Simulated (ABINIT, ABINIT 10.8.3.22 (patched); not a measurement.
## NbAgO3 (Pm-3m): changed settings of a GW run in ABINIT

What do changed inputs do to GW on NbAgO3 (Pm-3m)?

Program: ABINIT 10.8.3.22 (patched build). Level of theory: LDA and many-body steps on it, plane waves. Results are calculated unless marked as measured.

Report form: the programs' logs are mostly left out.

## Step 1: The starting structure

Symmetry: Pm-3m, No. 221, cubic system. The conventional cell has a = 4.024 Å, b = 4.024 Å, c = 4.024 Å, α = 90.00°, β = 90.00°, γ = 90.00°. Nearest to Nb lie 6 O at 2.01 Å. Nearest to Ag lie 12 O at 2.85 Å. O has 2 Nb at 2.01 Å nearest. Farther neighbours and most contacts between anions are not listed.

The cell and positions are those that the Materials Project relaxed with its own functionals (PBE, PBE+U or r2SCAN), kept fixed.

## Step 2: Screening, 2×2×2 mesh, 68 bands, screening to 114.3 eV

This step: ABINIT 10.8.3.22 (patched build); RPA screening on LDA, plane waves, norm-conserving pseudopotentials.

The RPA dielectric matrix is built and inverted for each q.

The input, run.abi:

```
acell 3*1.0 Angstrom
rprim 
  4.023986000000 0.000000000000 0.000000000000
  0.000000000000 4.023986000000 0.000000000000
  0.000000000000 0.000000000000 4.023986000000
ntypat 3
znucl 41 47 8
natom 5
typat 1 2 3 3 3
xred 
  0.000000000000 0.000000000000 0.000000000000
  0.500000000000 0.500000000000 0.500000000000
  0.500000000000 0.000000000000 0.000000000000
  0.000000000000 0.500000000000 0.000000000000
  0.000000000000 0.000000000000 0.500000000000
pp_dirpath "pseudos"
pseudos "Nb.upf, Ag.upf, O.upf"
ecut 39
ngkpt 2 2 2
nshiftk 1
shiftk 0 0 0
kptopt 1
chksymbreak 0
istwfk *1
occopt 1
irdwfk 1
optdriver 3
nband 68
ecuteps 4.2
inclvkb 2
awtr 1
symchi 1
indata_prefix "in"
outdata_prefix "out"
tmpdata_prefix "tmp"
```

Run with:

```
abinit run.abi > log
```

Elapsed: 24 s, on 1 MPI rank of Arm Neoverse V1, shared host; peak memory 0.23 GiB.

Numbers from this step:

* ε∞ with local fields, on this mesh, along the program's q direction: 18.30
* the same without local fields: 19.23
* plasma frequency: 32.53 eV
* plane waves in the screening matrix: 179

Local fields lower ε∞ by 5 %. On a Γ-centred mesh this coarse the value itself is usually too large, while a short band sum pulls it down.

## Step 3: Base

The self-energy is evaluated for the states that the input lists, and the levels follow from it, in one-shot runs by the linearised quasiparticle equation.

This step: G0W0 on LDA, plane waves, norm-conserving pseudopotentials.

run.abi: that of step 2 with these lines changed.

```diff
@@ -26,8 +26,19 @@
 irdwfk 1
-optdriver 3
+optdriver 4
 nband 68
+gwcalctyp 0
+ecutsigx 39
+symsigma 1
+nkptgw 3
+kptgw 
+  0.5000000000 0.5000000000 0.0000000000
+  0.5000000000 0.0000000000 0.0000000000
+  0.0000000000 0.0000000000 0.0000000000
+bdgw 
+  23 27
+  24 28
+  23 28
 ecuteps 4.2
-inclvkb 2
-awtr 1
-symchi 1
+irdscr 1
+ppmodel 1
 indata_prefix "in"
```

Run with:

```
abinit run.abi > log
```

Run time: 16 s. Hardware: 1 MPI rank; peak memory 0.28 GiB.

Numbers from this step:

```yaml
g0w0_gap_on_the_points_computed: 2.421 eV
starting_gap_on_the_mesh: 1.309 eV
k_of_the_valence_top: 0.5, 0.5, 0
k_of_the_conduction_bottom: 0.5, 0, 0
z_at_the_valence_top: 0.765
z_at_the_conduction_bottom: 0.809
least_direct_g0w0_gap_on_the_computed_points: 2.927 eV
```

The gap on the mesh goes from 1.31 eV to 2.42 eV, a correction of +1.11 eV.

## Step 4: Another k mesh than the file's

run.abi: that of step 3 with these lines changed.

```diff
@@ -18,3 +18,3 @@
 ecut 39
-ngkpt 2 2 2
+ngkpt 3 3 3
 nshiftk 1
```

Run with:

```
abinit run.abi > log
```

The job ended after 2.5 s (1 MPI rank; peak memory 0.05 GiB).

The run stopped with an error after 2.5 s.

The program's words: hdr%kptrlatt_orig: [2, 0, 0, 0, 2, 0, 0, 0, 2] dtset%kptrlatt_orig: [3, 0, 0, 0, 3, 0, 0, 0, 3]

The fault put into this input: another k mesh than the file's.

## Step 5: The runs together

Times are wall times on 1 MPI rank of Arm Neoverse V1, shared host, good to a factor of about two. A run's time includes the screening step that it read.

```
 run   mesh  bands  screening cutoff (eV)  DFT gap (eV)  gap on the mesh (eV)  direct (eV)  ε∞ used  time
base  2×2×2     68                  114.3         1.309                 2.421        2.927    18.30  40 s
```

## Step 6: Outcome

```yaml
base: 2.421 eV
known_limits: not at the basis limit; d shell near the gap, gap tends to lie low; no spin-orbit coupling; coarse k mesh
```

**Reading.** Bands and cutoff are finite, so the gap is not at the basis limit. The miss can reach some tenths of an eV and take either sign; the mesh is an error of its own. In the G0W0 run levels were corrected at 3 k points alone, so a gap called «on the mesh» is the least over those, and an edge elsewhere would be missed. The 2×2×2 mesh is coarse for this cell, which bears on the long-range parts of exchange and screening. This is the ideal cubic cell; many perovskites, halides above all, are cubic only on average, and local tilts or off-centring can widen the gap. A d shell, filled or nearly so, lies near the gap. One-shot GW converges very slowly in bands there, not always from below, and on a semilocal start the gap tends to come out low; starts rich in exact exchange can overshoot instead. The many-body steps are scalar-relativistic: spin-orbit coupling is not in them.

[Paths, hosts, dates, memory and timing lines, banners, echoed tables and standing remarks are left out of the program output.]

[Logs are printed without paths, hosts, clocks, repeated set-up lines and the standing remarks that a program may print on its own settings, such as how far it seeks lower states.]

[Runs of the session that timed out or met a known fault of the program may be left out.]

[Hosts, paths, dates, database ids (printed as entryN), source tags and the programs' standing remarks are cut or masked in the printed files.]

[G0W0 gaps are taken among the corrected bands and points alone; a level outside them can change the order at an edge.]

[Where the unnamed code stands beside ABINIT at settings called matched, ABINIT's density can come from a denser mesh and the files from another edition; pairs whose starting gaps differed by over 0.03 eV were left out, so agreement reads better than it is.]
